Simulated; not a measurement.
# Charge state −1 of Br_S in ZnS (F-43m), part 2 of 2

How does the lattice of ZnS (F-43m) respond to Br_S at charge −1, and which states lie at the filling edge? The model is a cell of 54 host atoms with 1 S taken out and 1 Br put in.

Plane-wave PAW DFT, r2SCAN; relaxation and single points of a defect supercell at fixed charge in a uniform background.

So far: Starting point; Geometry, r2SCAN.

### 3. Single point on the relaxed structure

Level of this step: plane-wave PAW DFT, r2SCAN; single point of a charged defect supercell on the structure relaxed with r2SCAN; PAW set soft_1.

The relaxed structure is kept and the sampling changed to a 2×2×2 shifted mesh. This run also reports how far each state near the gap is spread.

The sampling is now a 2×2×2 shifted mesh.

File qm1.point/input.yaml:

```yaml
crystal:
  checkpoint: "../qm1.relax.run"
  host: checkpoint
total_charge: -1
basis:
  ecutwfc: 500
  xc_grid: 2
hamiltonian:
  xc: r2scan
  pseudopotentials: { kind: paw, paw: { folder: soft_1 } }
kpoints:
  mp_grid: { grid: [2, 2, 2], shift: [0.5, 0.5, 0.5] }
scf:
  occupations: { method: fermi_dirac, width: 0.01 }
  max_iter: 60
output:
  forces: true
  eigenvalues: true
  charged_corrections:
    epsilon: 6.09
    static_epsilon: 9.21
    defect_position: [0.25, 0.583333, 0.583333]
  eigenstates: { localisation: true }
  populations: true
  band_densities: [{ bands: [v1, v1] }, { bands: [c1, c1] }]
  write_density: true
  write_potential: true
  volumetric_format: npy
checkpoint:
  read: "../qm1.relax.run"
  write: "../qm1.point.run"
  compress: false
  write_wavefunctions: false
  write_every: 100000
```

The run is started by

```sh
> dft run input.yaml --threads 4 --pin off --max-ram 15073MiB --backend cpu --events-out ev --progress --plain --runs-dir out
```

Numbers of over 12 decimals in the logs are rounded to 6 here.

Log:

```text
[...]
crystal.checkpoint: the structure is that of <dir>, a `relax` run, at its step 5: its result, under r2scan at a charge of -1 e; 54 atoms read, 0 with a starting moment; crystal.structure_sha256 for this input is
[...]
Crystal: 54 atoms, lattice volume = 1057.178 Å³
Basis set: ecut = 500 eV, 26813 PW (Γ), exchange–correlation on 180×180×180 points (8 copies of the dense FFT grid, shifted against one another)
Bands: 298, of which v1, the nominal top of the filled ones, is band 244 counted from 1 (243 counted from 0)
Symmetry: 1 space group operations
[...]
k-points: 4 of 8 (time reversal used)
[...]
Stability of the state it starts from, as read at its close in the unpolarized treatment: not read negative (Ritz values of 1 − χ₀K, real part plus size of imaginary part, from 1.0 to 2.2, by its mixing steps under no symmetry)
[...]
SCF iter  16: F=-116178.126264 eV  HF=-116178.126264 eV  |F-HF|=5.31e-8  |Δ(HF+E_count)|=   1.46e-8  Δρ=1.30e-6  dr2=8.26e-8  dr2_τ=2.87e-10  ethr=2.05e-11  ⟨swp⟩=21.8  Hψ=12317  notcnv=0
SCF 1 converged in 16 iterations: F = -116178.126264 eV  dr2 = 8.26e-8
[...]
SCF converged after 16 iterations
Free energy (F): -116178.126264 eV
[...]
Internal energy: -116178.109979 eV  (E = F + TS)
E sigma→0 (E₀):  -116178.118121 eV
Entropy (-TS):   -0.016285 eV (-0.302 meV/atom)
Fermi energy:    9.462236 eV
[...]
--- Forces (eV/Å), atoms counted from 1 ---
  atom   1  Zn     0.01423323     0.06014270     0.06079102
  atom   2  S     -0.07759792    -0.02380352    -0.02314296
  [... 1 atom left out ...]
  atom   4  S     -0.02251173    -0.05261780    -0.02362387
  [... 3 atoms left out ...]
  atom   8  S     -0.02438609    -0.02672788    -0.05298278
  [... 1 atom left out ...]
  atom  10  Br    -0.04486294    -0.04762971    -0.04617919
  [... 3 atoms left out ...]
  atom  14  S     -0.03618490    -0.03635972    -0.06740754
  [... 2 atoms left out ...]
  atom  17  Zn     0.11916571    -0.00363531    -0.00391627
  [... 4 atoms left out ...]
  atom  22  S     -0.03878040    -0.06856897    -0.03650785
  [... 3 atoms left out ...]
  atom  26  S     -0.03439628    -0.03630339    -0.06734791
  [... 2 atoms left out ...]
  atom  29  Zn    -0.00377087     0.11987113    -0.00625539
  [... 3 atoms left out ...]
  atom  33  Zn    -0.00365133    -0.00366583     0.11886006
  [... 1 atom left out ...]
  atom  35  Zn     0.11873276     0.12097867     0.11651999
  [... 19 atoms left out ...]
  max |Σ_I F_I| component: 3.32e-4 eV/Å
--- Charged-cell corrections in eV (Makov–Payne, q = -1.000 e, ε = 6.090 of the electrons, 9.210 with the ions) ---
[...]
E_corr1          = +0.335193  (monopole, q²α_M/2εL)
  F Makov-Payne    = n/a  (the rows are of the electrons' constant alone; dft place-levels tells what screens the charge)
[...]
--- Band table (eV) ---
[...]
[... further k-points left out ...]
--- Löwdin populations: 54 sites ---
  site symbol       q [e]
     0     Zn     10.6952
     1      S      7.1398
  [... 1 atom left out ...]
     3      S      7.1353
  [... 3 atoms left out ...]
     7      S      7.1353
  [... 1 atom left out ...]
     9     Br      7.6071
  [... 3 atoms left out ...]
    13      S      7.1340
  [... 2 atoms left out ...]
    16     Zn     10.7284
  [... 4 atoms left out ...]
    21      S      7.1341
  [... 3 atoms left out ...]
    25      S      7.1340
  [... 2 atoms left out ...]
    28     Zn     10.7283
  [... 3 atoms left out ...]
    32     Zn     10.7283
  [... 1 atom left out ...]
    34     Zn     10.7296
  [... 19 atoms left out ...]
  spilling = 0.012117 (of n_electrons = 488.000000)
--- Band densities, each state counted as filled ---
  window                                       electrons  max residual (eV)  cut levels
  bands: [v1, v1]                               2.000000             3.4e-9           0
  bands: [c1, c1]                               2.000000             3.0e-8           0
```

Elapsed: 4.5 min, on 4 threads of Arm Neoverse V1, shared host; peak memory 7.2 GiB; 17 min of CPU time.

Under r2SCAN at a 2×2×2 shifted mesh the largest force component on this structure is 0.12 eV/Å, so it isn't at rest in these settings.

From eigenstates.tsv, first k-point; energies on the run's zero. The participation number counts the atoms that a state is spread over, of 54; bands count from 0.

| spin | band | energy (eV) | occupation | participation | largest share on | share |
| --- | --- | --- | --- | --- | --- | --- |
| both | 239 | 5.114 | 2.00 | 41.8 | S36 | 0.04 |
| both | 240 | 5.114 | 2.00 | 41.8 | S36 | 0.04 |
| both | 241 | 5.530 | 2.00 | 39.8 | S30 | 0.04 |
| both | 242 | 5.530 | 2.00 | 39.8 | S32 | 0.04 |
| both | 243 | 8.708 | 2.00 | 52.6 | Zn35 | 0.03 |
| both | 244 | 9.424 | 1.96 | 45.7 | Zn35 | 0.04 |
| both | 245 | 9.593 | 0.00 | 49.1 | Zn35 | 0.04 |
| both | 246 | 9.643 | 0.00 | 43.2 | Zn33 | 0.04 |
| both | 247 | 9.790 | 0.00 | 44.7 | Zn33 | 0.05 |
| both | 248 | 9.790 | 0.00 | 44.7 | Zn29 | 0.05 |
| both | 249 | 9.826 | 0.00 | 40.6 | Zn35 | 0.09 |

Valence electrons by atom (Löwdin), nearest atoms first, with the excess over far atoms of the same element, which can also hold differences between inequivalent host sites (the log counts sites from 0):

| atom | distance from the centre (Å) | electrons | excess |
| --- | --- | --- | --- |
| Br10 | 0.01 | 7.607 | - |
| Zn33 | 2.61 | 10.728 | 0.033 |
| Zn29 | 2.61 | 10.728 | 0.032 |
| Zn17 | 2.61 | 10.728 | 0.033 |
| Zn35 | 2.62 | 10.730 | 0.034 |
| S8 | 3.83 | 7.135 | -0.004 |
| S26 | 3.83 | 7.134 | -0.006 |
| S14 | 3.83 | 7.134 | -0.006 |

Valence density in the ac plane at fractional y = 0.583, through the centre, with atoms of S and Br within 0.45 Å of it. It is the smooth field of the valence electrons, not physical close to the nuclei.

Ten even steps from '0' (0.0 e/Å³) to '9' (1.1 e/Å³), each cell a mean:
```
22223798873222248988532223598874
31112695486211137845952111487378
51000268688310013776862000148779
41000014787310000258862000013688
21000001233210000013432000001234
21000000012211000001222100000122
32100111011332111111244211111123
32112455421232234443235422344433
21113798973111248988532223598874
31002693187210127845952111497378
51000278479410013776873100158679
42000025898410000258963100014798
31000001233210000013432000000234
21000000011100000001222100000012
43211111011211011111244211111113
45322444322332224443235422344432
22223798863232247988532223598874
31112695496211137845952111487378
51000267688310013776872100158679
42000025897310000258963100013688
31000001244210000013432100000234
21000000122210000001222100000012
43211111123431111111244211111113
45322454323553234443245422355432
```
Columns run along a (11.4 Å), rows up along c (11.4 Å). Atoms in or near the plane, at fractional coordinates: S at (0.25, 0.25), Br at (0.25, 0.58), S at (0.25, 0.92), S at (0.59, 0.25), S at (0.59, 0.58), S at (0.58, 0.92), S at (0.92, 0.25), S at (0.92, 0.58), S at (0.92, 0.92).

Electrostatic potential energy in the ac plane at fractional y = 0.583, through the centre, with atoms of S and Br within 0.45 Å of it. With pseudopotentials it is smooth inside the atoms' cores, unlike the true potential.

Values in eV, 13 rows by 16 columns, each cell a mean:
```
  4   5   0 -31 -22   2   3   5 -23 -27  -5   3   5 -11 -31 -14
  3  10   9 -12 -29  -7   9  10  -3 -26 -20   7  10   5 -20 -28
  7  10  11   9   5   4   8  10  10   6   3   8  10  10   7   3
 -2   7   8   7   7  -1  -1   8   8   7  -3  -5   7   9   7   0
  3   6  -1 -26 -14   4   3   5 -15 -17   0  -3   4  -7 -20  -3
  4   9   5 -28 -37 -11   8   9 -12 -30 -21   7   9  -2 -29 -29
  5  10  10   5  -8  -2   9  11   9  -2  -5   8  10  10   2  -7
 -1   8  10  10   8   5   7  10  10   8   1   2   9  10   9   3
 -8   1   3  -8   1  -1  -2   6  -5  -4   0  -9   4  -1  -7   2
  5   7   2 -30 -29  -1   5   6 -20 -30 -14   6   7  -8 -31 -23
  4  10  10  -2 -20  -4   9  10   5 -15 -14   7  10   9  -9 -19
  4   9  10  10   6   3   8  10  10   8   3   6  10  10   9   5
-11   2   6   3   5  -9  -5   7   4   5  -3 -10   5   5   4   3
```
Columns run along a (11.4 Å; values clipped at the 3rd and 97th percentile), rows up along c (11.4 Å). Atoms in or near the plane, at fractional coordinates: S at (0.25, 0.25), Br at (0.25, 0.58), S at (0.25, 0.92), S at (0.59, 0.25), S at (0.59, 0.58), S at (0.58, 0.92), S at (0.92, 0.25), S at (0.92, 0.58), S at (0.92, 0.92).

From the caveats of place-levels on the r2SCAN run of this state at a 2×2×2 shifted mesh, each cut to its opening words:

- charge −1: it parts from the run at its places by a charge that spreads by about 3.4 Å along one vector (1.6 Å or more is wide), by its potential at epsilon 6.09, taken [...]
- charge −1: the host's ions (past the first shell or, of a walk that freed a part, those that it held) aren't shown at rest: they stand up to 0.033 Å off their sites, 1.24 [...]

### 4. Outcome

```json
{
 "charge": "−1",
 "total moment": "none, the run has no spin polarisation",
 "energy over the lowest state of this charge, uncorrected": "0.09 eV",
 "energy gained in the first finished relaxation of this state as set up": "1.53 eV, from the randomly displaced start",
 "largest displacement from the ideal sites": "0.28 Å",
 "neighbours of Br10": "Zn 2.60, Zn 2.62, Zn 2.62, Zn 2.62, S 3.82, S 3.83, S 3.83, S 3.83, S 3.83, S 3.83, S 3.83, S 3.83, S 3.83, S 3.84 Å",
 "move of Br10 off its site": "0.02 Å",
 "states at the filling edge": "filled in part"
}
```

At charge −1 the cell relaxes by 1.53 eV from its start (a figure that depends in part on that start) in its first finished relaxation; after the last one (r2SCAN) atoms stand up to 0.28 Å from the ideal sites. place-levels (r2SCAN) holds charge −1 at 2 μB (lowest) and 0 μB (0.07 eV over the lowest), and puts (0/−1) at 3.29 eV (with band filling) above the valence top, with a gap of 2.70 eV. Another run of this charge, with another spin or start, lies 0.09 eV lower under r2SCAN at a 2×2×2 shifted mesh, a margin that sampling or further relaxation can turn. The energy fell by 1.529 eV from the randomly displaced start; against the sites as typed, Zn35 ends farthest off, by 0.28 Å, once the mean shift is taken out. Under r2SCAN at a 2×2×2 shifted mesh, some levels at the filling edge are filled in part, under a smearing of 0.01 eV. Limits: r2SCAN makes the gap too small and tends to spread out bound carriers; force components of up to 0.12 eV/Å remain in a run at the final settings.

[Logs are printed without paths, hosts, clocks, repeated set-up lines and the standing remarks that a program may print on its own settings, such as how far it seeks lower states.]

[Hosts, paths, dates, database ids (printed as entryN), source tags and the programs' standing remarks are cut or masked in the printed files.]

[A defect's name tells the site on which it was built; relaxed atoms can leave that site.]

[For some hosts the program warned that the k-mesh of the response run may be too coarse for force constants and the static dielectric constant; such warnings are not shown here.]
